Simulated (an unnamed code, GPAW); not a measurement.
# BiSb (model structure): what the settings do to the optical spectrum, part 2 of 3

Settings are changed, step by step, from a base run on BiSb (model structure). The structure is a model built here, which may or may not match a known phase. The cell is first relaxed with the unnamed code.

GPAW 26.7.0; DFT, revPBE, plane-wave PAW (GPAW data sets), scalar-relativistic, RPA, optical limit.

So far. Step 3 (Ground state): There is a gap, 1.00 eV on this mesh (points off the mesh can give less), so no carriers' term is needed. Step 6 (Scissors of 0.5 eV): The static polarisability goes from 5.87 to 4.89 Å and the strongest peak goes from 3.30 to 3.80 eV.

**7. Local-field cutoff, 20 eV**

The size of the dielectric matrix is changed.

df.py

```python
from gpaw.response.df import DielectricFunction

df = DielectricFunction('full.gpw', frequencies={'type': 'nonlinear', 'domega0': 0.03, 'omega2': 8},
                        ecut=20,
                        eta=0.1,
                        nbands=54,
                        truncation='2D',
                        txt='df.txt')
for direction in ['z']:
    df.get_polarizability(xc='RPA', direction=direction, filename=f'df_{direction}.csv')
```

Started as:

```sh
OMP_NUM_THREADS=1 python df.py
```

Numbers of over 12 decimals in the logs are rounded to 6 here.

Log:

```text
Using integrator: PointIntegrator
NonLinearFrequencyDescriptor(from 0.000 to 46.201 eV, 455 points)
Nonperiodic BCs:  [False False  True]
Using integrator: PointIntegrator
NonLinearFrequencyDescriptor(from 0.000 to 46.201 eV, 455 points)
Nonperiodic BCs:  [False False  True]

Calculating chi0 body with:
    Ground state adapter containing:
    Number of spins: 1
    Number of kpoints: 324
    Number of irreducible kpoints: 37
    Number of completely occupied states: 15
    Number of partially occupied states: 15

    Linear response parametrization:
    q_c: [0.0, 0.0, 0.0]
[...]
Calculating chi0 optical extensions with:
    Ground state adapter containing:
    Number of spins: 1
    Number of kpoints: 324
    Number of irreducible kpoints: 37
    Number of completely occupied states: 15
    Number of partially occupied states: 15

    Linear response parametrization:
    Number of frequency points: 455
    Planewave cutoff: 20.0
    Number of bands: 54
    Number of planewaves: 67
    Broadening (eta): 0.1
Integrating chi0 head and wings.

Symmetries of q_c:
    Direct symmetries (Uq -> q): 6
    Indirect symmetries (TUq -> q): 6
In total 12 allowed symmetries.

37 groups of equivalent kpoints. 88.580247% reduction.

Integral kind: spectral function wings
```

The local-field cutoff is low, so local fields may not be converged.

The Im polarisability per area has structure finer than the step of the table below, so its rows give means over 0.5 eV, whole bins alone (the curve runs from 0 to 15.8 eV). Peaks (eV: height): base run 13.51: 0.766, 15.54: 1.04; local-field cutoff, 20 eV 13.51: 0.719, 15.54: 1.02.

The runs together. Im polarisability per area against photon energy; means over each step:

```
photon energy (eV)  base run (Å)  local-field cutoff, 20 eV (Å)
               0.5        3.9e-4                         4.0e-4
               1.0        9.5e-4                         9.9e-4
               1.5       0.00319                        0.00343
               2.0        0.0123                         0.0134
               2.5        0.0115                         0.0121
               3.0        0.0148                         0.0158
               3.5        0.0177                         0.0187
               4.0        0.0284                         0.0299
               4.5        0.0604                         0.0596
               5.0         0.123                          0.122
               5.5        0.0865                         0.0868
               6.0        0.0479                         0.0483
               6.5        0.0442                         0.0463
               7.0        0.0566                         0.0596
               7.5         0.141                          0.148
               8.0         0.137                          0.135
               8.5         0.165                          0.164
               9.0         0.150                          0.148
               9.5         0.197                          0.197
              10.0         0.191                          0.193
              10.5         0.238                          0.242
              11.0         0.277                          0.283
              11.5         0.280                          0.293
              12.0         0.360                          0.375
              12.5         0.506                          0.505
              13.0         0.599                          0.587
              13.5         0.721                          0.680
              14.0         0.656                          0.616
              14.5         0.561                          0.561
              15.0         0.640                          0.657
              15.5         0.927                          0.914
```

**8. Fewer bands**

Transitions reach only as high as the empty bands summed, and the bands left out also lower the static response.

df.py

```python
from gpaw.response.df import DielectricFunction

df = DielectricFunction('full.gpw', frequencies={'type': 'nonlinear', 'domega0': 0.03, 'omega2': 8},
                        ecut=80,
                        eta=0.1,
                        nbands=28,
                        truncation='2D',
                        txt='df.txt')
for direction in ['x']:
    df.get_polarizability(xc='RPA', direction=direction, filename=f'df_{direction}.csv')
```

Started as:

```sh
OMP_NUM_THREADS=1 python df.py
```

Log:

```text
Using integrator: PointIntegrator
NonLinearFrequencyDescriptor(from 0.000 to 38.307 eV, 429 points)
Nonperiodic BCs:  [False False  True]
Using integrator: PointIntegrator
NonLinearFrequencyDescriptor(from 0.000 to 38.307 eV, 429 points)
Nonperiodic BCs:  [False False  True]

Calculating chi0 body with:
    Ground state adapter containing:
    Number of spins: 1
    Number of kpoints: 324
    Number of irreducible kpoints: 37
    Number of completely occupied states: 15
    Number of partially occupied states: 15

    Linear response parametrization:
    q_c: [0.0, 0.0, 0.0]
[...]
Calculating chi0 optical extensions with:
    Ground state adapter containing:
    Number of spins: 1
    Number of kpoints: 324
    Number of irreducible kpoints: 37
    Number of completely occupied states: 15
    Number of partially occupied states: 15

    Linear response parametrization:
    Number of frequency points: 429
    Planewave cutoff: 80.0
    Number of bands: 28
    Number of planewaves: 439
    Broadening (eta): 0.1
Integrating chi0 head and wings.

Symmetries of q_c:
    Direct symmetries (Uq -> q): 6
    Indirect symmetries (TUq -> q): 6
In total 12 allowed symmetries.

37 groups of equivalent kpoints. 88.580247% reduction.

Integral kind: spectral function wings
```

This step gave:

```
static polarisability along x : 5.821 Å
strongest absorbance peak     : 3.301 eV
peak absorbance               : 14.15 %
```

The runs together. The absorbance of the free sheet by photon energy; read off at these points:

```
photon energy (eV)  base run (%)  fewer bands (%)
              0.00             0                0
              0.50        0.0645           0.0641
              1.00          1.95             1.94
              1.42          3.71             3.70
              1.50          2.82             2.81
              2.00          9.27             9.16
              2.43          11.5             11.4
              2.50          10.7             10.6
              3.00          10.7             10.5
              3.30          14.4             14.1
              3.50          10.5             10.3
              3.85          11.3             11.2
              4.00          10.2             10.2
              4.50          8.55             8.49
              4.79          10.3             10.4
              5.00          8.22             8.79
              5.50          5.55             5.88
              6.00          4.43             4.82
              6.50          4.09             4.30
              7.00          3.93             4.09
              7.50          3.33             3.52
              8.00          2.99                -
              8.50          2.92                -
              9.00          3.09                -
              9.50          2.13                -
             10.00          1.92                -
             10.50          1.86                -
             11.00          1.71                -
             11.50          1.46                -
             12.00          1.52                -
             12.50          1.70                -
             13.00          1.53                -
             13.50          1.40                -
             14.00          1.64                -
             14.50          1.93                -
             15.00          2.33                -
             15.50          1.42                -
```

The static polarisability goes from 5.87 to 5.82 Å and the strongest peak stays at 3.30 eV.

**9. Tetrahedron sum**

Another way to do the sum over the zone.

df.py: that of step 8 with these lines changed.

```diff
@@ -5,4 +5,5 @@
                         eta=0.1,
-                        nbands=28,
+                        nbands=54,
                         truncation='2D',
+                        integrationmode='tetrahedron integration',
                         txt='df.txt')
```

Started as:

```sh
OMP_NUM_THREADS=1 python df.py
```

Log:

```text
Using integrator: TetrahedronIntegrator
NonLinearFrequencyDescriptor(from 0.000 to 46.201 eV, 455 points)
Nonperiodic BCs:  [False False  True]
Using integrator: TetrahedronIntegrator
NonLinearFrequencyDescriptor(from 0.000 to 46.201 eV, 455 points)
Nonperiodic BCs:  [False False  True]

Calculating chi0 body with:
    Ground state adapter containing:
    Number of spins: 1
    Number of kpoints: 324
    Number of irreducible kpoints: 37
    Number of completely occupied states: 15
    Number of partially occupied states: 15

    Linear response parametrization:
[...]
37 groups of equivalent kpoints. 88.580247% reduction.

Calculating chi0 optical extensions with:
    Ground state adapter containing:
    Number of spins: 1
    Number of kpoints: 324
    Number of irreducible kpoints: 37
    Number of completely occupied states: 15
    Number of partially occupied states: 15

    Linear response parametrization:
    Number of frequency points: 455
    Planewave cutoff: 80.0
    Number of bands: 54
    Number of planewaves: 439
    Broadening (eta): 0.1
Integrating chi0 head and wings.

Symmetries of q_c:
    Direct symmetries (Uq -> q): 6
    Indirect symmetries (TUq -> q): 6
In total 12 allowed symmetries.

37 groups of equivalent kpoints. 88.580247% reduction.
```

This step gave:

| Item | Value |
| --- | --- |
| static polarisability along x | 6.032 Å |
| strongest absorbance peak | 3.324 eV |
| peak absorbance | 12.90 % |

The tetrahedron sum gives smoother curves; where it departs from the point sum, at least one of the two isn't converged on this mesh.

The absorbance of the free sheet has structure finer than the step of the table below, so its rows give means over 0.5 eV, whole bins alone (the curve runs from 0 to 15.8 eV). Peaks (eV: height): base run 2.43: 11.5, 3.30: 14.4, 3.85: 11.3, 4.79: 10.3, 14.77: 3.36; tetrahedron sum 3.34: 12.9, 14.77: 3.48.

The runs together. Absorbance of the free sheet against photon energy; means over each step:

```
photon energy (eV)  base run (%)  tetrahedron sum (%)
               0.5        0.0876               0.0620
               1.0          1.20                0.961
               1.5          2.62                 3.80
               2.0          8.01                 8.06
               2.5          10.2                 10.7
               3.0          11.0                 11.1
               3.5          11.2                 11.4
               4.0          10.3                 10.8
               4.5          9.15                 10.0
               5.0          8.19                 8.13
               5.5          5.51                 5.33
               6.0          4.47                 4.53
               6.5          3.98                 3.77
               7.0          4.07                 4.01
               7.5          3.29                 3.47
               8.0          2.92                 2.97
               8.5          3.00                 3.10
               9.0          3.04                 3.06
               9.5          2.24                 2.34
              10.0          1.97                 2.13
              10.5          1.91                 1.92
              11.0          1.78                 1.78
              11.5          1.53                 1.63
              12.0          1.54                 1.58
              12.5          1.62                 1.65
              13.0          1.49                 1.52
              13.5          1.43                 1.46
              14.0          1.65                 1.63
              14.5          2.21                 2.31
              15.0          2.42                 2.39
              15.5          1.46                 1.51
```

The static polarisability goes from 5.87 to 6.03 Å and the strongest peak goes from 3.30 to 3.32 eV.

**10. Coarser mesh, 12×12×1**

The spectrum is a sum over the zone, so the mesh is the first thing to converge.

This step: DFT, revPBE, plane-wave PAW (GPAW data sets), scalar-relativistic, bands at fixed density (GPAW 26.7.0).

nscf.py

```python
from ase.dft.bandgap import bandgap
from gpaw import GPAW, FermiDirac

calc = GPAW('gs.gpw').fixed_density(kpts={'size': (12, 12, 1), 'gamma': True}, nbands=60, convergence={'bands': 54},
                                    occupations=FermiDirac(0.001), txt='nscf.txt')
print('gap (eV)', bandgap(calc, output=None)[0])
print('direct gap (eV)', bandgap(calc, direct=True, output=None)[0])
print('top band over the Fermi level (eV)', min(calc.get_eigenvalues(kpt=k)[53] for k in range(len(calc.get_ibz_k_points()))) - calc.get_fermi_level())
calc.write('full.gpw', mode='all')
```

Started as:

```sh
OMP_NUM_THREADS=1 python nscf.py
```

Log:

```text
Diagonalizing LCAO Hamiltonian
Converting LCAO to pw mode
convergence criteria:
- Maximum integral of absolute [eigenst]ate change: 4e-08 eV^2 / valence electron
maximum number of iterations: 150

SCF iterations
|iter     |      energy | eigst |  dens |
|iter:   1||             | +3.58 |       |
|iter:   2||             | +2.22 |       |
|iter:   3||             | +1.42 |       |
[...]
|iter:  14||             | -6.60 |       |
|iter:  15||             | -7.12 |       |
|iter:  16||             | -7.52c|       |
SCF steps: 16
  __  _  _
 | _ |_)|_||  |
 |__||  | ||/\| - 26.7.0

Versions:
  Python: 3.12.14
  ASE:    3.29.0
  Numpy:  2.5.5
  Scipy:  1.18.1
  Libxc:  7.0.0

Input parameters:
  mode=PW(ecut=500.0),
  convergence={'bands': 54},
  gpts=array([24, 24, 90]),
  kpts=MonkhorstPack(size=(12, 12, 1), gamma=True),
  maxiter=150,
  nbands=60,
  occupations=Occupations(name='fermi-dirac', width=0.001, fixmagmom=False),
  parallel={},
  xc=XC(name='revPBE')

--- standard output ---
gap (eV) 1.003958
direct gap (eV) 1.003958
top band over the Fermi level (eV) 15.800585
```

[end of part 2 of 3]

[Machine, clock and banner lines and Python warnings are left out of the logs.]

[Logs are printed without paths, hosts, clocks, repeated set-up lines and the standing remarks that a program may print on its own settings, such as how far it seeks lower states.]

[Hosts, paths, dates, database ids (printed as entryN), source tags and the programs' standing remarks are cut or masked in the printed files.]
